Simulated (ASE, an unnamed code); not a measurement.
# Cubic perovskite-type KMgH3, displaced supercell (135 atoms): geometry optimisation

How does cubic perovskite-type KMgH3, displaced supercell (135 atoms) relax, and what do bonds, charges and levels look like afterwards?

Main program and level: unnamed code; Kohn-Sham DFT, PBE, PAW (set soft_2), plane waves.

## (1) The starting structure

The cell holds 135 atoms: 27 K, 27 Mg and 81 H. Cell: a = 12.075 Å, b = 12.075 Å, c = 12.437 Å, α = 90.0°, β = 90.0°, γ = 90.0°. It derives from KMgH3 (cubic perovskite-type), repeated 3×3×3. Cubic perovskite-type KMgH3 (cell 4.025, 4.025, 4.025, 90, 90, 90), 3 x 3 x 3 conventional cells, uniaxial (z) strain +3 %; every coordinate displaced by a Gaussian of 0.02 Å.

Limits known from the start: Only the Γ point is sampled, in a cell whose shortest periodic width is 12 Å.

## (2) Single point at the start

The forces at the start show how far the geometry lies from a minimum of this functional.

File input.yaml:

```yaml
crystal:
  lattice:
    - [12.075, 0.0, 0.0]
    - [0.0, 12.075, 0.0]
    - [0.0, 0.0, 12.43725]
  atoms:
    - { symbol: K, position: [0.9997, 0.99854, 0.99926] }
    - { symbol: Mg, position: [0.16485, 0.16389, 0.16572] }
    - { symbol: H, position: [0.168, 0.16742, 0.99816] }
    - { symbol: H, position: [0.9988, 0.16692, 0.16387] }
    - { symbol: H, position: [0.16476, 0.99992, 0.16785] }
    - { symbol: K, position: [0.00051, 0.99701, 0.33317] }
    - { symbol: Mg, position: [0.16608, 0.17021, 0.49988] }
    - { symbol: H, position: [0.16747, 0.16863, 0.33573] }
    - { symbol: H, position: [0.99807, 0.16574, 0.49902] }
    - { symbol: H, position: [0.16857, 0.99796, 0.50011] }
    - { symbol: K, position: [0.9979, 0.99926, 0.66561] }
    - { symbol: Mg, position: [0.16627, 0.16736, 0.83535] }
    - { symbol: H, position: [0.16881, 0.16435, 0.66705] }
    - { symbol: H, position: [0.00204, 0.1669, 0.8348] }
    - { symbol: H, position: [0.16457, 0.00109, 0.8313] }
    - { symbol: K, position: [0.00102, 0.33631, 0.00137] }
    - { symbol: Mg, position: [0.16722, 0.50016, 0.16596] }
    - { symbol: H, position: [0.16762, 0.50218, 0.99869] }
    - { symbol: H, position: [0.00335, 0.50043, 0.16536] }
    - { symbol: H, position: [0.16412, 0.33271, 0.16677] }
    - { symbol: K, position: [0.99948, 0.33373, 0.33243] }
    - { symbol: Mg, position: [0.17264, 0.50297, 0.50215] }
    - { symbol: H, position: [0.16896, 0.50052, 0.33446] }
    - { symbol: H, position: [0.99887, 0.49816, 0.49977] }
    - { symbol: H, position: [0.16794, 0.33226, 0.50022] }
    - { symbol: K, position: [0.00205, 0.33534, 0.66582] }
    - { symbol: Mg, position: [0.16596, 0.50147, 0.83396] }
    - { symbol: H, position: [0.16506, 0.50005, 0.66908] }
    - { symbol: H, position: [3.0e-05, 0.49996, 0.83257] }
    - { symbol: H, position: [0.16484, 0.33061, 0.83314] }
    - { symbol: K, position: [0.99695, 0.66696, 0.99927] }
    - { symbol: Mg, position: [0.16753, 0.83395, 0.16516] }
    [... 97 atom lines left out ...]
    - { symbol: H, position: [0.83358, 0.6646, 0.50103] }
    - { symbol: K, position: [0.66666, 0.66596, 0.66637] }
    - { symbol: Mg, position: [0.83223, 0.83226, 0.83395] }
    - { symbol: H, position: [0.83142, 0.83244, 0.66597] }
    - { symbol: H, position: [0.66849, 0.83298, 0.83011] }
    - { symbol: H, position: [0.83815, 0.66738, 0.83319] }
kpoints:
  mp_grid: { grid: [1, 1, 1] }
hamiltonian:
  xc: pbe
scf:
  occupations: { method: fixed }
output:
  forces: true
  stress: true
  populations: intrinsic
  dos:
    method: { smearing: { sigma: 0.1 } }
    de: 0.1
    projected: { site_lists: { H: [H], K: [K], Mg: [Mg] } }
  eigenvalues: true
```

Run with:

```console
$ dft run input.yaml --threads 4 --pin off --max-ram 8192MiB --backend cpu --events-out ev --progress --plain --runs-dir out
```

Numbers of over 12 decimals in the logs are rounded to 6 here.

The program printed:

```text
Engine: dft, aarch64-unknown-linux-gnu
Pseudopotentials: kind: paw
Pseudopotential: K, paw, valence charge 9, recommended cutoff 420 eV (normal), K.paw
Pseudopotential: Mg, paw, valence charge 10, recommended cutoff 420 eV (normal), Mg.paw
Pseudopotential: H, paw, valence charge 1, recommended cutoff 420 eV (normal), H.paw
[... 5 lines on functional and potentials left out ...]
Crystal: 135 atoms, lattice volume = 1813.421 Å³
Basis set: ecut = 420 eV, 35441 PW (Γ), exchange–correlation on 162×162×180 points (8 copies of the dense FFT grid, shifted against one another)
Bands: 432, of which v1, the nominal top of the filled ones, is band 297 counted from 1 (296 counted from 0)
Symmetry: 1 space group operations
Space group: P1 (ITA 1), of the structure as read, at distance tolerance 1.2e-4 Å
k-points: 1
[... 7 lines on functional and potentials left out ...]
Initial density: superposition of atomic densities (neutral atoms: chi_scale 0, normalization atom), corrected by the library's trained network
Initial wavefunctions: pseudopotential atomic-orbital guess
Functional: x = pbe(κ = 0.804, μ = 0.219515), c = pbe(β = 0.066725)
SCF iter   1: F=—  HF=-94783.122198 eV  |F-HF|=—  |Δ(HF+E_count)|=         —  Δρ=4.50e-4  dr2=2.98e-3  ethr=1.77e-3  ⟨swp⟩=5.0  Hψ=1455  notcnv=0  defer=127
preconditioner: auto → Resta (q_TF=auto, 2.265 Å⁻¹)  ε∞=2.2  [insulator: Δε(μ)=3.530 eV  Ē_g=14.183 eV  n_scr=364 (ndim 8)  ℏωp=15.7 eV  f_vac=0.000  ε∞_Penn≈2.2]
SCF iter   2: F=—  HF=-94783.111035 eV  |F-HF|=—  |Δ(HF+E_count)|=   1.12e-2  Δρ=2.40e-4  dr2=6.12e-4  ethr=5.01e-7  ⟨swp⟩=3.0  Hψ=987  notcnv=0  defer=133
SCF iter   3: F=—  HF=-94783.111956 eV  |F-HF|=—  |Δ(HF+E_count)|=   9.21e-4  Δρ=1.06e-4  dr2=1.47e-4  ethr=1.03e-7  ⟨swp⟩=2.0  Hψ=602  notcnv=0  defer=127
SCF iter   4: F=—  HF=-94783.112376 eV  |F-HF|=—  |Δ(HF+E_count)|=   4.20e-4  Δρ=2.61e-5  dr2=8.62e-6  ethr=2.48e-8  ⟨swp⟩=2.0  Hψ=602  notcnv=0  defer=127
SCF iter   5: F=—  HF=-94783.113455 eV  |F-HF|=—  |Δ(HF+E_count)|=   1.08e-3  Δρ=9.11e-6  dr2=7.81e-7  ethr=1.45e-9  ⟨swp⟩=2.0  Hψ=602  notcnv=0  defer=127
SCF iter   6: F=-94783.113456 eV  HF=-94783.113455 eV  |F-HF|=1.53e-7  |Δ(HF+E_count)|=   4.82e-7  Δρ=3.46e-6  dr2=8.82e-8  ethr=1.68e-11  ⟨swp⟩=23.0  Hψ=4056  notcnv=0
SCF 1 converged in 6 iterations: F = -94783.113456 eV  dr2 = 8.82e-8
  greatest PAW one-centre occupation: 1.000 electrons in one spin orbital (limit 2), on the Mg atom at site 116 (counted from 0), in its partial waves of l = 0
SCF converged after 6 iterations
Free energy (F): -94783.113456 eV
Harris-Foulkes:  -94783.113455 eV  (|F-HF|=1.53e-7)
Internal energy: -94783.113456 eV  (E = F + TS)
E sigma→0 (E₀):  -94783.113456 eV
Fermi energy:    2.753962 eV
--- Per-component energies (eV) ---
  E_band       = -12916.269947
  E_kinetic    = 10010.558054
  E_local      = -61636.187802  (includes V_loc(G=0)·N_el)
  E_nonlocal   = 3021.066477
  E_hartree    = 21849.346523
  E_xc         = -5175.742554
  E_vxc        = -6422.415186  (∫ρ·V_xc dr)
  E_paw        = -29044.343111  (= ΣΔE_a)
  E_vpaw       = -1587.855017  (= ΣTr[D̂ρ^β])
  E_aug_tail   = -0.093530  (compensation charges beyond the density's cutoff)
  E_ewald      = -33807.717512
  E_smearing   = -0.000000  (= −TS)
  E_closure    = -0.000000  (closes the sum)
  Σ components = -94783.113456   (vs F -94783.113456, Δ=0.00e0)
--- Forces (eV/Å), atoms counted from 1 ---
  atom   1  K      0.00735424     0.06349373    -0.02613189
  atom   2  Mg     0.08467512     0.16796897     0.06107061
  atom   3  H     -0.00257542    -0.03332276     0.09750360
  atom   4  H      0.05381224    -0.02770047     0.06135293
  atom   5  H      0.01216254     0.01168638    -0.00548924
  atom   6  K     -0.06110042     0.10822579    -0.02847996
  atom   7  Mg     0.04503038    -0.26458465     0.01526803
  atom   8  H     -0.04493133    -0.04482156    -0.07285354
  atom   9  H      0.07123365     0.01086218     0.03070197
  atom  10  H     -0.08002922     0.17894090    -0.01372020
  atom  11  K      0.07524702     0.02407948     0.05806063
  atom  12  Mg     0.01995919    -0.09986939    -0.11850126
  atom  13  H     -0.05353867     0.06932026    -0.04539639
  atom  14  H     -0.13923494    -0.02246450    -0.03510168
[...]
atom 134  H     -0.14442391    -0.01494379     0.07262305
  atom 135  H     -0.07968501    -0.01534600     0.00794638
  max |Σ_I F_I| component: 1.13e-4 eV/Å
--- Stress (GPa, compression-positive) ---
       -0.531447       0.001166      -0.001137
        0.001166      -0.529674       0.000896
       -0.001137       0.000896      -1.768322
  P = ⅓ Tr σ = -0.9431 GPa (-9.431 kbar)
--- Band table (eV) ---
  k-point 0: bands = ["-71.5778", "-71.5699", "-71.5605", "-71.5531", [... 416 levels ...], "11.4192", "11.4302", "11.4537", "11.4680", "11.4846", "11.4869", "11.5001", "11.5098", "11.5335", "11.5395", "11.6430", "11.6602"]
--- intrinsic populations: 135 sites ---
  site symbol       q [e]
     0      K      8.3290
     1     Mg      8.5941
     2      H      1.6931
[...]
134      H      1.6938
  spilling = -0.000000 (of n_electrons = 594.000000)
```

Wall time 25 s (4 threads of Arm Neoverse V2, shared host); peak memory 2.3 GiB.

Reading the cycles: dr2 is the Hartree energy of the density residual (eV), the measure of convergence; HF is the Harris–Foulkes estimate of the energy, which meets the free energy F at convergence.

Read from the output:

- free energy: -94783.1135 eV
- free energy per atom: -702.0971 eV/atom
- SCF cycles: 6
- pressure: -0.9431 GPa
- r.m.s. force component: 0.07824 eV/Å
- longest force: 0.4704 eV/Å
- Fermi energy: 2.754 eV
- gap (highest filled to lowest empty level): 3.527 eV

The r.m.s. force component of 0.078 eV/Å and the pressure of -0.94 GPa set the starting point.

Length of the force by element:

```
element  coordination  atoms  mean length of the force (eV/Å)  spread   least   most
      H           all     81                            0.101   0.051  0.0122  0.248
      K           all     27                           0.0858  0.0325  0.0212  0.149
     Mg           all     27                            0.187   0.100  0.0506  0.470
```

## (3) Cell and atoms relaxed

The cell is relaxed with the atoms, since the starting lattice needn't suit this functional.

input.yaml, the sections that differ from step 2:

```yaml
output:
  forces: true
relax:
  f_tol: 0.05
  max_steps: 200
  cell: {}
# crystal, kpoints, hamiltonian, scf: as in step 2
```

The program printed:

```text
[...]
Crystal: 135 atoms, lattice volume = 1813.421 Å³
Basis set: ecut = 420 eV, 35441 PW (Γ), exchange–correlation on 162×162×180 points (8 copies of the dense FFT grid, shifted against one another)
Bands: 432, of which v1, the nominal top of the filled ones, is band 297 counted from 1 (296 counted from 0)
Symmetry: 1 space group operations
[...]
k-points: 1
[...]
SCF iter   1: F=—  HF=-94783.128714 eV  |F-HF|=—  |Δ(HF+E_count)|=         —  Δρ=4.36e-4  dr2=2.74e-3  ethr=1.77e-3  ⟨swp⟩=5.0  Hψ=1275  notcnv=0  defer=127
[...]
SCF iter   3: F=—  HF=-94783.111957 eV  |F-HF|=—  |Δ(HF+E_count)|=   8.64e-4  Δρ=1.13e-4  dr2=1.61e-4  ethr=1.14e-7  ⟨swp⟩=2.0  Hψ=602  notcnv=0  defer=88
automatic band count: iteration 3 solves 388 bands in place of 432: the levels show a gap, and the empty bands left out lie too high to hold charge; the band table lists the bands solved (type scf.n_extra_bands for more)
SCF iter   4: F=—  HF=-94783.112406 eV  |F-HF|=—  |Δ(HF+E_count)|=   4.49e-4  Δρ=2.71e-5  dr2=8.39e-6  ethr=2.71e-8  ⟨swp⟩=2.0  Hψ=602  notcnv=0  defer=83
[...]
SCF iter   6: F=-94783.113456 eV  HF=-94783.113455 eV  |F-HF|=9.36e-8  |Δ(HF+E_count)|=   2.69e-7  Δρ=3.64e-6  dr2=9.27e-8  ethr=1.68e-11  ⟨swp⟩=3.0  Hψ=1456  notcnv=0
SCF 1 converged in 6 iterations: F = -94783.113456 eV  dr2 = 9.27e-8
[...]
relax step   1: F+E_penalty+E_count = -94783.11345553 eV  Δ(F+E_penalty+E_count) = +0.000e0 eV  max|allowed force component| = 4.242e-1 eV/Å  Δτ_max = 0.0000 Å  P = -0.943 GPa  Ω = 1813.421 Å³  (6 SCF iters, dr2 threshold 1.00e-7 eV, accepted)
[...]
relax step   2: F+E_penalty+E_count = -94783.30635153 eV  Δ(F+E_penalty+E_count) = -1.929e-1 eV  max|allowed force component| = 3.864e-1 eV/Å  Δτ_max = 0.1928 Å  P = +0.558 GPa  Ω = 1732.119 Å³  energy of the carried Pulay correction = +4.386e-2 eV  (5 SCF iters, dr2 threshold 1.12e-5 eV, accepted)
[...]
relax step   3: F+E_penalty+E_count = -94783.71904347 eV  Δ(F+E_penalty+E_count) = -4.127e-1 eV  max|allowed force component| = 9.703e-3 eV/Å  Δτ_max = 0.1114 Å  P = +0.054 GPa  Ω = 1755.836 Å³  energy of the carried Pulay correction = +3.086e-2 eV  (5 SCF iters, dr2 threshold 9.33e-6 eV, accepted)
[...]
relax step   4: F+E_penalty+E_count = -94783.71885788 eV  Δ(F+E_penalty+E_count) = +1.856e-4 eV  max|allowed force component| = 6.588e-4 eV/Å  Δτ_max = 0.0063 Å  P = -0.001 GPa  Ω = 1758.562 Å³  energy of the carried Pulay correction = +2.938e-2 eV  (6 SCF iters, dr2 threshold 1.09e-8 eV, accepted)
[...]
relax step   5: F+E_penalty+E_count = -94783.69727464 eV  Δ(F+E_penalty+E_count) = +2.158e-2 eV  max|allowed force component| = 6.576e-4 eV/Å  Δτ_max = 0.0000 Å  P = -0.012 GPa  Ω = 1758.562 Å³  stress off target by 2.18e-2 GPa  SCF on the basis re-selected at this cell (its energy is not comparable with the rows above)  (5 SCF iters)
basis re-selected at this cell: Δ(F+E_penalty+E_count) = +2.158e-2 eV, ΔP = -0.011 GPa vs the last step (what re-selecting the basis moved, of the pressure what is left beyond the Pulay correction that the steps carried, after the strain that the cell walked since its last selection, [...]
SCF converged after 5 iterations
Free energy (F): -94783.697275 eV
[...]
Internal energy: -94783.697275 eV  (E = F + TS)
E sigma→0 (E₀):  -94783.697275 eV
Fermi energy:    2.922172 eV
[...]
--- Forces (eV/Å), atoms counted from 1 ---
  atom   1  K      0.00005252    -0.00032973    -0.00005601
  atom   2  Mg    -0.00019130    -0.00025866    -0.00003276
  atom   3  H     -0.00025078     0.00010128    -0.00007822
  atom   4  H      0.00009199    -0.00006773    -0.00009848
  atom   5  H      0.00023180    -0.00011740    -0.00017280
  atom   6  K      0.00021233    -0.00014696     0.00015669
  atom   7  Mg    -0.00002017     0.00014093     0.00013027
  atom   8  H      0.00022995     0.00020927     0.00007300
  atom   9  H      0.00012784     0.00007795    -0.00019656
  atom  10  H      0.00016601     0.00009140    -0.00005589
  atom  11  K     -0.00023018    -0.00012853    -0.00017945
  atom  12  Mg     0.00010370    -0.00022323    -0.00000161
  atom  13  H      0.00004938    -0.00015482    -0.00006970
  atom  14  H      0.00011046     0.00018778    -0.00016850
[...]
atom 134  H      0.00005930     0.00021328    -0.00030434
  atom 135  H     -0.00006600    -0.00001785    -0.00038251
  max |Σ_I F_I| component: 9.35e-5 eV/Å
--- Stress (GPa, compression-positive) ---
       -0.007077       0.000072      -0.000223
        0.000072      -0.007050      -0.000079
       -0.000223      -0.000079      -0.021809
  P = ⅓ Tr σ = -0.0120 GPa (-0.120 kbar)
--- Relaxed structure (4 steps of the walk, 4 accepted, 1 SCFs on fresh bases) ---
  F+E_penalty+E_count = -94783.69727464 eV   max|allowed force component| = 6.576e-4 eV/Å   (the final SCF, on the basis selected at the relaxed cell)
  cell:  # Å, volume = 1758.5619 Å³
    - [12.069088, -1.1472308539208618e-5, 3.5035275554410154e-5]
    - [-1.1472308539208618e-5, 12.069081, 1.231703956838259e-5]
    - [3.6086333821042464e-5, 1.2686550755434069e-5, 12.072827]
  atoms:
    - { symbol: K, position: [1.000135, 1.000311, 0.999932] }
    - { symbol: Mg, position: [0.166813, 0.166956, 0.166595] }
    - { symbol: H, position: [0.166836, 0.166948, 0.999928] }
    - { symbol: H, position: [1.000134, 0.166966, 0.166588] }
[...]
- { symbol: H, position: [0.833496, 0.666962, 0.833304] }
```

Run time: 58 s. Hardware: 4 threads; peak memory 2.1 GiB; 3.7 min of CPU time.

Relaxation path:

```
step  energy less that of the first step (eV)  largest force component (eV/Å)  pressure (GPa)  volume (Å³)
   1                                   0.0000                          0.4242           -0.94      1813.42
   2                                  -0.1929                          0.3864            0.56      1732.12
   3                                  -0.6056                          0.0097            0.05      1755.84
   4                                  -0.6054                          0.0007            0.00      1758.56
  5*                                  -0.5838                          0.0007           -0.01      1758.56
```

Relaxation steps marked * repeat the geometry before them on a plane-wave basis chosen anew for their cell, so energy and pressure can jump there.

```
     cell as run  before   after  change
           a (Å)  12.075  12.069  -0.0 %
           b (Å)  12.075  12.069  -0.0 %
           c (Å)  12.437  12.073  -2.9 %
volume (Å³/atom)   13.43   13.03  -3.0 %
```

The atoms that moved most (Å, as changes of fractional coordinates times the final cell):

```
atom      dx      dy      dz  length
Mg22  -0.070  -0.032  -0.027   0.082
H128   0.062   0.005   0.047   0.077
Mg37   0.052  -0.038   0.035   0.073
 H43   0.063   0.007   0.001   0.064
 H83  -0.027  -0.047   0.030   0.062
H120   0.011  -0.048   0.035   0.060
H135  -0.056  -0.005   0.001   0.056
 K61   0.038  -0.036  -0.017   0.055
```

The relaxation changed the energy by -4.33 meV/atom, and atoms moved by 0.035 Å r.m.s., 0.082 Å at most.

## (4) Local order after relaxation

Bonds before and after, by the cutoffs listed below:

```
pair  bonds before  bonds after  mean before (Å)  mean after (Å)  spread before (Å)  spread after (Å)
 H-K           324          324            2.875           2.845              0.034             0.000
H-Mg           162          162            2.033           2.012              0.042             0.000
```

Density 1.69 g/cm³, 13.03 Å³ an atom.

g(r), total and by pair (bins of 0.2 Å):

```
r (Å)  total   H-H    H-K   H-Mg   K-K   K-Mg  Mg-Mg
 2.00   3.04  0.00   0.00  12.65  0.00   0.00   0.00
 2.20   0.00  0.00   0.00   0.00  0.00   0.00   0.00
 2.40   0.00  0.00   0.00   0.00  0.00   0.00   0.00
 2.60   0.00  0.00   0.00   0.00  0.00   0.00   0.00
 2.80   6.25  8.65  13.00   0.00  0.00   0.00   0.00
 3.00   0.00  0.00   0.00   0.00  0.00   0.00   0.00
 3.20   0.00  0.00   0.00   0.00  0.00   0.00   0.00
 3.40   1.38  0.00   0.00   0.00  0.00  17.15   0.00
 3.60   0.00  0.00   0.00   0.00  0.00   0.00   0.00
 3.80   0.00  0.00   0.00   0.00  0.00   0.00   0.00
 4.00   1.92  3.20   0.00   0.00  9.60   0.00   9.60
 4.20   0.00  0.00   0.00   0.00  0.00   0.00   0.00
 4.40   2.48  0.00   0.00  10.35  0.00   0.00   0.00
 4.60   0.00  0.00   0.00   0.00  0.00   0.00   0.00
 4.80   0.00  0.00   0.00   0.00  0.00   0.00   0.00
 5.00   4.11  5.70   8.55   0.00  0.00   0.00   0.00
 5.20   0.00  0.00   0.00   0.00  0.00   0.00   0.00
 5.40   0.00  0.00   0.00   0.00  0.00   0.00   0.00
 5.60   1.93  3.22   0.00   0.00  9.65   0.00   9.65
 5.80   0.00  0.00   0.00   0.00  0.00   0.00   0.00
 6.00   1.72  0.00   0.00   7.15  0.00   0.00   0.00
 6.20   0.00  0.00   0.00   0.00  0.00   0.00   0.00
 6.40   2.45  3.40   5.10   0.00  0.00   0.00   0.00
 6.60   1.11  0.00   0.00   0.00  0.00  13.95   0.00
 6.80   0.00  0.00   0.00   0.00  0.00   0.00   0.00
 7.00   0.85  1.42   0.00   0.00  4.26   0.00   4.26
 7.20   0.94  0.00   0.00   3.92  0.00   0.00   0.00
 7.40   0.00  0.00   0.00   0.00  0.00   0.00   0.00
```

Bonds by pair of elements; cutoffs follow the first minimum of g(r), held within bounds set by covalent radii, and pairs that aren't listed don't count as bonded:

```
pair A-B  cutoff (Å)  bonds  mean length (Å)  spread (Å)  shortest (Å)  B about A  A about B
     H-K        3.04    324             2.85           0          2.84          4         12
    H-Mg        2.24    162             2.01           0          2.01          2          6
```

How many atoms have how many bonded neighbours:

```
element  mean   6  12
      H     6  81   0
      K    12   0  27
     Mg     6  27   0
```

Bond angles (no mean is given where the spread exceeds 20°):

```
  angle  count  mean (°)  spread (°)
 K-H-Mg    648        90           0
  K-H-K    486         -           -
 H-Mg-H    405         -           -
Mg-H-Mg     81       180           0
```

With the cutoffs above, all H atoms have 6, all K atoms have 12 and all Mg atoms have 6 bonded neighbours.

(Continued in part 2 of 2.)

[Logs are printed without paths, hosts, clocks, repeated set-up lines and the standing remarks that a program may print on its own settings, such as how far it seeks lower states.]

[Hosts, paths, dates, database ids (printed as entryN), source tags and the programs' standing remarks are cut or masked in the printed files.]
